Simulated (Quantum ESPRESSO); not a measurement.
# TiRu (Pm-3m): the Ti K absorption edge, part 3 of 4

What does one-electron theory with a core hole give for the Ti K edge of TiRu (Pm-3m)?

Quantum ESPRESSO 7.5; X-ray absorption near-edge structure, plane-wave PAW LDA, one-electron final states by a Lanczos continued fraction.

So far. Step 2 (The field without a hole): The mesh shows no gap, so the system is treated as a metal and the core electron is put at the Fermi level (neutral cell). Step 3 (Spectrum without a core hole, Ti atom 2): Main maxima below 30 eV (height): 1.7 eV (0.53), 7.4 eV (0.73), 12.8 eV (1.73), 14.3 eV (1.76), 15.8 eV (1.57), 18.4 eV (2.27), 19.5 eV (1.85) and 24.8 eV (1.47). A K edge sees empty p states.

### 8. Spectrum with XCH, Ti atom 2

The Lanczos recursion gives the spectrum without computing empty bands; each polarisation needs a run of its own on the full k mesh. xe0 is set between filled and empty states, and states below it are cut, here at the Fermi level, which holds the excited electron. The file of filecore holds the core orbital, taken from the hole-free data set.

Contents of xspectra.in:

```
&input_xspectra
   calculation='xanes_dipole', edge='K'
   prefix='x', outdir='tmp', xiabs=2, xe0=16.1057
   xonly_plot=.false., x_save_file='xanes.sav'
   xniter=3000, xcheck_conv=20, xerror=0.005
   xcoordcrys=.false., xepsilon(1)=1, xepsilon(2)=0, xepsilon(3)=0
/
&plot
   xnepoint=413, xemin=-10, xemax=45, terminator=.true., cut_occ_states=.true.
   xgamma=0.4
/
&pseudos
   filecore='../Ti.wfc'
/
&cut_occ
   cut_desmooth=0.1, cut_stepl=0.05, cut_stepu=0.05, cut_ierror=1e-5
/
4 4 4 0 0 0
```

Started as:

```bash
$ OMP_NUM_THREADS=1 mpirun --oversubscribe --bind-to none -np 4 xspectra.x -nk 4 -in xspectra.in > xspectra.out
```

What it wrote:

```text
     [... banner and references ...]
Reading input_file

     calculation: xanes_dipole

     xepsilon  [cartesian coordinates]:   1.000000   0.000000   0.000000

     xonly_plot: FALSE
        => complete calculation: Lanczos + spectrum plot

     filecore (core-wavefunction file): ../Ti.wfc

     main plot parameters:
        cut_occ_states: TRUE
        gamma_mode:  constant
        -> using xgamma [eV]:  0.40
        xemin [eV]: -10.00
        xemax [eV]:  45.00
        xnepoint:  413
        xe0 [eV]:  16.105700 (energy zero read in input file)

     WARNING: variable ef_r is obsolete

                      Reading SCF save directory: x.save

     tmp/x.save/

     Exchange-correlation= PZ
                           (   1   1   0   0   0   0   0)

     G-vector sticks info

                           Getting the Fermi energy

     From SCF save directory:
        ehomo [eV]:   16.4636 (highest occupied level)
        elumo [eV]:   16.4848 (lowest occupied level)
        ef    [eV]:   16.4636

     -> ef (in eV) will be written in x_save_file

                           Energy zero of the spectrum

     -> ef will NOT be used as energy zero of the spectrum
       (because xe0 read in input file)

     G-vector sticks info

     bravais-lattice index     =            0
     lattice parameter (alat)  =      11.5916  a.u.
     unit-cell volume          =    1557.4995 (a.u.)^3
     number of atoms/cell      =           16
     number of atomic types    =            3
     number of electrons       =       161.00
     number of Kohn-Sham states=          100
     kinetic-energy cutoff     =      52.0000  Ry
     charge density cutoff     =     400.0000  Ry
     Exchange-correlation= PZ
                           (   1   1   0   0   0   0   0)

     celldm(1)=  11.591580  celldm(2)=   0.000000  celldm(3)=   0.000000
     celldm(4)=   0.000000  celldm(5)=   0.000000  celldm(6)=   0.000000

     crystal axes: (cart. coord. in units of alat)
               a(1) = (   1.000000   0.000000   0.000000 )
               a(2) = (   0.000000   1.000000   0.000000 )
               a(3) = (   0.000000   0.000000   1.000000 )

     reciprocal axes: (cart. coord. in units 2 pi/alat)
               b(1) = (  1.000000  0.000000  0.000000 )
               b(2) = (  0.000000  1.000000  0.000000 )
               b(3) = (  0.000000  0.000000  1.000000 )

     PseudoPot. #1 for Ru:     Pseudo is Projector augmented-wave + core cor, Zval = 16.0

     PseudoPot. #2 for Ti:     Pseudo is Projector augmented-wave + core cor, Zval =  5.0

     PseudoPot. #3 for Ti:     Pseudo is Projector augmented-wave + core cor, Zval =  4.0

     atomic species   valence    mass     pseudopotential
     Ru               16.00     1.00000     Ru( 1.00)
     Ti0               5.00     1.00000     Ti( 1.00)
     Ti                4.00     1.00000     Ti( 1.00)

     48 Sym. Ops., with inversion, found

   Cartesian axes

     site n.     atom                  positions (alat units)
         1        Ru     tau(   1) = (   0.0000000   0.0000000   0.0000000  )
         2        Ru     tau(   2) = (   0.0000000   0.0000000   0.5000000  )
         3        Ru     tau(   3) = (   0.0000000   0.5000000   0.0000000  )
         4        Ru     tau(   4) = (   0.5000000   0.0000000   0.0000000  )
         5        Ru     tau(   5) = (   0.0000000   0.5000000   0.5000000  )
         6        Ru     tau(   6) = (   0.5000000   0.0000000   0.5000000  )
         7        Ru     tau(   7) = (   0.5000000   0.5000000   0.0000000  )
         8        Ru     tau(   8) = (   0.5000000   0.5000000   0.5000000  )
         9        Ti0    tau(   9) = (   0.2500000   0.2500000   0.2500000  )
        10        Ti     tau(  10) = (   0.2500000   0.2500000   0.7500000  )
        11        Ti     tau(  11) = (   0.2500000   0.7500000   0.2500000  )
        12        Ti     tau(  12) = (   0.7500000   0.2500000   0.2500000  )
        13        Ti     tau(  13) = (   0.2500000   0.7500000   0.7500000  )
[...]
k(    4) = (   0.0000000   0.0000000   0.7500000), wk =   0.0312500
        k(    5) = (   0.0000000   0.2500000   0.0000000), wk =   0.0312500
[...]
k(   62) = (   0.7500000   0.7500000   0.2500000), wk =   0.0312500
        k(   63) = (   0.7500000   0.7500000   0.5000000), wk =   0.0312500
        k(   64) = (   0.7500000   0.7500000   0.7500000), wk =   0.0312500

     Dense  grid:   210481 G-vectors     FFT dimensions: (  80,  80,  80)

     Smooth grid:    78949 G-vectors     FFT dimensions: (  54,  54,  54)

     The potential is recalculated from file :
     tmp/x.save/charge-density

     Starting wfcs are  152 atomic wfcs
     Checking if some PAW data can be deallocated...

               Reading core wavefunction file for the absorbing atom

     ../Ti.wfc successfully read

                              Attributing the PAW radii
                     for the absorbing atom [units: Bohr radius]

        PAW proj 1: r_paw(l= 0)= 4.12  (1.5*r_cut)
        PAW proj 2: r_paw(l= 0)= 4.12  (1.5*r_cut)
        PAW proj 3: r_paw(l= 1)= 4.12  (1.5*r_cut)
        PAW proj 4: r_paw(l= 1)= 4.12  (1.5*r_cut)
        PAW proj 5: r_paw(l= 2)= 3.45  (1.5*r_cut)
        PAW proj 6: r_paw(l= 2)= 3.45  (1.5*r_cut)

        NB: The calculation will not necessary use all these r_paw values.
            - For a edge in the electric-dipole approximation,
              only the r_paw(l=1) values are used.
            - For a K edge in the electric-quadrupole approximation,
              only the r_paw(l=2) values are used.

            - For a L2 or L3 edge in the electric-quadrupole approximation,

              all projectors (s, p and d) are used.

                          Starting XANES calculation
                     in the electric dipole approximation

     Method of calculation based on the Lanczos recursion algorithm
        - STEP 1: Construction of a kpoint-dependent Lanczos basis,
          in which the Hamiltonian is tridiagonal (each 'iter'
          corresponds to the calculation of one more Lanczos vector)
        - STEP 2: Calculation of the cross-section as a continued fraction
          averaged over the k-points.

     ... Begin STEP 1 ...

        Radial transition matrix element(s) used in the calculation of the
        initial vector of the Lanczos basis (|tilde{phi}_abs> normalized)
        | For PAW proj. (l=1) #1: radial matrix element =   0.005710984
        | For PAW proj. (l=1) #2: radial matrix element =   0.009600194

NB: the    16 k-point are not all listed below because npool=  4
        |-------------------------------------------------------------
        ! k-point #     1:  ( 0.0000,  0.0000,  0.0000),  0.0312,   1
        |-------------------------------------------------------------
 okvan= T
        |   Norm of the initial Lanczos vector: 0.69700732E-02
        |   Estimated error at iter     20:   1.00785908
        |   Estimated error at iter     40:   0.59095864
        |   Estimated error at iter     60:   0.34542053
        |   Estimated error at iter     80:   0.28914564
        |   Estimated error at iter    100:   0.16521777
[...]
!   => CONVERGED at iter    180 with error=  0.00012042
        |-------------------------------------------------------------
        ! k-point #     2:  ( 0.0000,  0.0000,  0.2500),  0.0312,   1
        |-------------------------------------------------------------
 okvan= T
        |   Norm of the initial Lanczos vector: 0.69700735E-02
[...]
!   => CONVERGED at iter    320 with error=  0.00188985
        |-------------------------------------------------------------
     [... 13 further k-points ...]
        ! k-point #    16:  ( 0.0000,  0.7500,  0.7500),  0.0312,   1
        |-------------------------------------------------------------
 okvan= T
        |   Norm of the initial Lanczos vector: 0.69700731E-02
[...]
|   Estimated error at iter    300:   0.01240483
        |   Estimated error at iter    320:   0.01742213
        |   Estimated error at iter    340:   0.01560715
        !   => CONVERGED at iter    360 with error=  0.00327500

     Results of STEP 1 successfully written in x_save_file
     x_save_file name:
     ->  xanes.sav
     x_save_file version:  2

     ... End STEP 1 ...

     ... Begin STEP 2 ...

     The spectrum is calculated using the following parameters:
        xe0 [eV]:   16.1057
        the occupied states are elimintate from the spectrum
        xemin [eV]: -10.00
        xemax [eV]:  45.00
        xnepoint:  413
        constant broadening parameter [eV]:    0.400
        Core level energy [eV]:  -4966.
         (from electron binding energy of neutral atoms in X-ray data booklet)

     Cross-section successfully written in xanes.dat

     ... End STEP 2 ...

                                END JOB XSpectra
```

Elapsed: 2.5 min, on 4 MPI ranks of Arm Neoverse V1, shared host; peak memory 0.26 GiB; 10 min of CPU time.

The Ti K spectrum, Ti atom 2, excited-electron core hole (neutral cell) (energy from the energy zero of the input (xe0, at the border of filled and empty states); intensity scaled to a mean of 1 over the first 20 eV; the points at xe0, where the cut of filled states can leave a spike, are interpolated):

```
E (eV)  intensity
  -2.0       0.03
  -1.5       0.04
  -1.0       0.05
  -0.5       0.08
   0.0       0.18
   0.5       0.27
   1.0       0.39
   1.5       0.44
   2.0       0.42
   2.5       0.36
   3.0       0.30
   3.5       0.36
   4.0       0.48
   4.5       0.58
   5.0       0.58
   5.5       0.63
   6.0       0.60
   6.5       0.69
   7.0       0.70
   7.5       0.54
   8.0       0.44
   8.5       0.53
   9.0       0.66
   9.5       0.74
  10.0       0.84
  10.5       1.20
  11.0       1.36
  11.5       1.15
  12.0       1.38
  12.5       1.78
  13.0       1.52
  13.5       1.47
  14.0       1.82
  14.5       1.47
  15.0       1.32
  15.5       1.49
  16.0       1.10
  16.5       1.22
  17.0       1.66
  17.5       2.02
  18.0       2.15
  18.5       1.62
  19.0       1.60
  19.5       1.57
  20.0       1.16
  20.5       0.95
  21.0       0.90
  21.5       1.05
  22.0       0.85
  22.5       0.95
  23.0       0.89
  23.5       0.77
  24.0       1.02
  24.5       1.47
  25.0       1.30
  25.5       1.11
  26.0       1.21
  26.5       1.08
  27.0       1.13
  27.5       1.44
  28.0       1.11
  28.5       1.03
  29.0       0.98
  29.5       0.81
  30.0       0.81
  30.5       0.92
  31.0       1.15
  31.5       1.24
  32.0       1.19
```

Main maxima below 30 eV (height): 1.6 eV (0.44), 7.0 eV (0.71), 12.6 eV (1.79), 13.9 eV (1.84), 15.5 eV (1.49), 17.9 eV (2.16), 19.2 eV (1.73) and 24.6 eV (1.49). A K edge sees empty p states. The first eV above the zero hold little dipole weight, as the lowest empty bands are of d character; the main edge, of 4p character, rises through 0.6 near 9 eV above the zero.

The total-energy difference is 4971.32 eV. One term is added: -22.68 eV, since the hole is spin-paired here and a spin-polarised one costs that much less in the free atom (computed apart). The photon energy is then 4948.64 eV. The tabulated edge of the element is 4966 eV. The functional leaves an error in such absolute values: in the free atom LDA prices this hole 13.2 eV below PBE (computed apart), and PBE is itself good to a few eV.

### 9. Another broadening

The final state's lifetime shortens with energy, so measured features broaden above the edge; the saved Lanczos coefficients are redrawn with a width that grows.

Contents of xspectra_plot.in:

```
&input_xspectra
   calculation='xanes_dipole', edge='K'
   prefix='x', outdir='tmp', xiabs=2, xe0=16.1057
   xonly_plot=.true., x_save_file='xanes.sav'
   xniter=3000, xcheck_conv=20, xerror=0.005
   xcoordcrys=.false., xepsilon(1)=1, xepsilon(2)=0, xepsilon(3)=0
/
&plot
   xnepoint=413, xemin=-10, xemax=45, terminator=.true., cut_occ_states=.true.
   gamma_mode='variable', gamma_energy(1)=4, gamma_energy(2)=25, gamma_value(1)=0.47, gamma_value(2)=4
/
&pseudos
   filecore='../Ti.wfc'
/
&cut_occ
   cut_desmooth=0.1, cut_stepl=0.05, cut_stepu=0.05, cut_ierror=1e-5
/
4 4 4 0 0 0
```

Started as:

```bash
$ OMP_NUM_THREADS=1 xspectra.x -in xspectra_plot.in > xspectra_plot.out
```

What it wrote:

```text
     [... banner and references ...]
Reading input_file
     -------------------------------------------------------------------------

     calculation: xanes_dipole

     xonly_plot: TRUE
        => only the spectrum plot

     main plot parameters:
        cut_occ_states: TRUE
        gamma_mode:  variable
        -> first, constant up to point ( 4.00, 0.47) [eV]
        -> then, linear up to point (25.00, 4.00) [eV]
        -> finally, constant up to xemax
        xemin [eV]: -10.00
        xemax [eV]:  45.00
        xnepoint:  413
[...]
xemin [eV]: -10.00
        xemax [eV]:  45.00
        xnepoint:  413
        energy-dependent broadening parameter:
         -> first, constant up to point ( 4.00, 0.47) [eV]
         -> then, linear up to point (25.00, 4.00) [eV]
         -> finally, constant up to xemax
        Core level energy [eV]:  -4966.
         (from electron binding energy of neutral atoms in X-ray data booklet)

     Cross-section successfully written in xanes.dat

     -------------------------------------------------------------------------
                                END JOB XSpectra
     -------------------------------------------------------------------------
[key lines of the parts left out:]
Fermi level [eV]:  16.4636
```

The job ended after 1.2 s (1 MPI rank; peak memory 0.05 GiB).

With a Lorentzian half width 0.47 eV up to 4 eV, rising linearly to 4 eV at 25 eV, the maxima are 1.6 eV (0.49), 6.7 eV (0.73) and 17.2 eV (1.49).

### 10. Another broadening

The saved Lanczos coefficients are redrawn with another constant width, to see how the features depend on it.

Edit xspectra_plot.in of step 9 so:

```diff
@@ -9,3 +9,3 @@
    xnepoint=413, xemin=-10, xemax=45, terminator=.true., cut_occ_states=.true.
-   gamma_mode='variable', gamma_energy(1)=4, gamma_energy(2)=25, gamma_value(1)=0.47, gamma_value(2)=4
+   xgamma=0.15
 /
```

What it wrote:

```text
     [... banner and references ...]
Reading input_file
     -------------------------------------------------------------------------

     calculation: xanes_dipole

     xonly_plot: TRUE
        => only the spectrum plot

     main plot parameters:
        cut_occ_states: TRUE
        gamma_mode:  constant
        -> using xgamma [eV]:  0.15
        xemin [eV]: -10.00
        xemax [eV]:  45.00
        xnepoint:  413
        xe0 [eV]:  16.105700 (energy zero read in input file)

     WARNING: variable ef_r is obsolete

[...]
Using the following parameters:
        xe0 [eV]:   16.1057
        the occupied states are elimintate from the spectrum
        xemin [eV]: -10.00
        xemax [eV]:  45.00
        xnepoint:  413
        constant broadening parameter [eV]:    0.150
        Core level energy [eV]:  -4966.
         (from electron binding energy of neutral atoms in X-ray data booklet)

     Cross-section successfully written in xanes.dat

     -------------------------------------------------------------------------
                                END JOB XSpectra
     -------------------------------------------------------------------------
[key lines of the parts left out:]
Fermi level [eV]:  16.4636
```

Wall time 1.2 s (1 MPI rank); peak memory 0.05 GiB.

With a Lorentzian half width 0.15 eV, the maxima are 1.1 eV (0.51), 6.6 eV (0.83), 7.1 eV (0.85), 12.4 eV (2.55), 13.9 eV (2.59), 17.4 eV (2.33), 17.9 eV (2.74), 19.2 eV (2.37) and 27.4 eV (2.10).

### 11. Quadrupole spectrum with XCH, Ti atom 2

Pre-edge features of transition metals can come from s→d transitions, which the dipole operator misses, so the quadrupole term is computed on the same field.

Changed against the first core-hole run: operator from dipole to quadrupole.

Contents of xspectra.in:

```
&input_xspectra
   calculation='xanes_quadrupole', edge='K'
   prefix='x', outdir='tmp', xiabs=2, xe0=16.1057
   xonly_plot=.false., x_save_file='xanes.sav'
   xniter=3000, xcheck_conv=20, xerror=0.005
   xcoordcrys=.false., xepsilon(1)=1, xepsilon(2)=0, xepsilon(3)=0
   xkvec(1)=0, xkvec(2)=1, xkvec(3)=0
/
&plot
   xnepoint=226, xemin=-8, xemax=22, terminator=.true., cut_occ_states=.true.
   xgamma=0.4
/
&pseudos
   filecore='../Ti.wfc'
/
&cut_occ
   cut_desmooth=0.1, cut_stepl=0.05, cut_stepu=0.05, cut_ierror=1e-5
/
4 4 4 0 0 0
```

Started as:

```bash
$ OMP_NUM_THREADS=1 mpirun --oversubscribe --bind-to none -np 4 xspectra.x -nk 4 -in xspectra.in > xspectra.out
```

What it wrote:

```text
     [... banner and references ...]
Reading input_file

     calculation: xanes_qyadrupole

     xepsilon  [cartesian coordinates]:   1.000000   0.000000   0.000000

     xonly_plot: FALSE
        => complete calculation: Lanczos + spectrum plot

     filecore (core-wavefunction file): ../Ti.wfc

     main plot parameters:
        cut_occ_states: TRUE
        gamma_mode:  constant
        -> using xgamma [eV]:  0.40
        xemin [eV]:  -8.00
        xemax [eV]:  22.00
        xnepoint:  226
        xe0 [eV]:  16.105700 (energy zero read in input file)

[...]
Results of STEP 1 successfully written in x_save_file
     x_save_file name:
     ->  xanes.sav
     x_save_file version:  2

     ... End STEP 1 ...

     ... Begin STEP 2 ...

     The spectrum is calculated using the following parameters:
        xe0 [eV]:   16.1057
        the occupied states are elimintate from the spectrum
        xemin [eV]:  -8.00
        xemax [eV]:  22.00
        xnepoint:  226
        constant broadening parameter [eV]:    0.400
        Core level energy [eV]:  -4966.
         (from electron binding energy of neutral atoms in X-ray data booklet)

     Cross-section successfully written in xanes.dat

     ... End STEP 2 ...

                                END JOB XSpectra
```

Run time: 3.2 min. Hardware: 4 MPI ranks; peak memory 0.26 GiB; 13 min of CPU time.

Dipole and quadrupole parts on one scale (eps x, k y):

```
E (eV)  dipole  quadrupole × 20
  -3.0    0.02             0.01
  -2.0    0.03             0.01
  -1.0    0.05             0.03
   0.0    0.18             0.15
   1.0    0.39             0.22
   2.0    0.42             0.13
   3.0    0.30             0.08
   4.0    0.48             0.04
   5.0    0.58             0.03
   6.0    0.60             0.03
   7.0    0.70             0.02
   8.0    0.44             0.02
   9.0    0.66             0.03
  10.0    0.84             0.04
  11.0    1.36             0.03
  12.0    1.38             0.03
  13.0    1.52             0.02
  14.0    1.82             0.03
  15.0    1.32             0.02
  16.0    1.10             0.02
  17.0    1.66             0.02
  18.0    2.15             0.01
  19.0    1.60             0.01
  20.0    1.16             0.02
  21.0    0.90             0.01
  22.0    0.85             0.02
```

(Continued in part 4 of 4.)

[Banner, clock and machine lines of the logs are left out without a mark of their own.]

[Logs are printed without paths, hosts, clocks, repeated set-up lines and the standing remarks that a program may print on its own settings, such as how far it seeks lower states.]

[Hosts, paths, dates, database ids (printed as entryN), source tags and the programs' standing remarks are cut or masked in the printed files.]

[Lists of maxima count a maximum above −3 eV only where it reaches 4 % of the highest in the window and stands out from its surroundings by 2 % of it (1.5 % where it reaches 55 %); shoulders and weaker maxima are passed over, and of the rest the first, up to two pre-edge ones and the few strongest are named.]
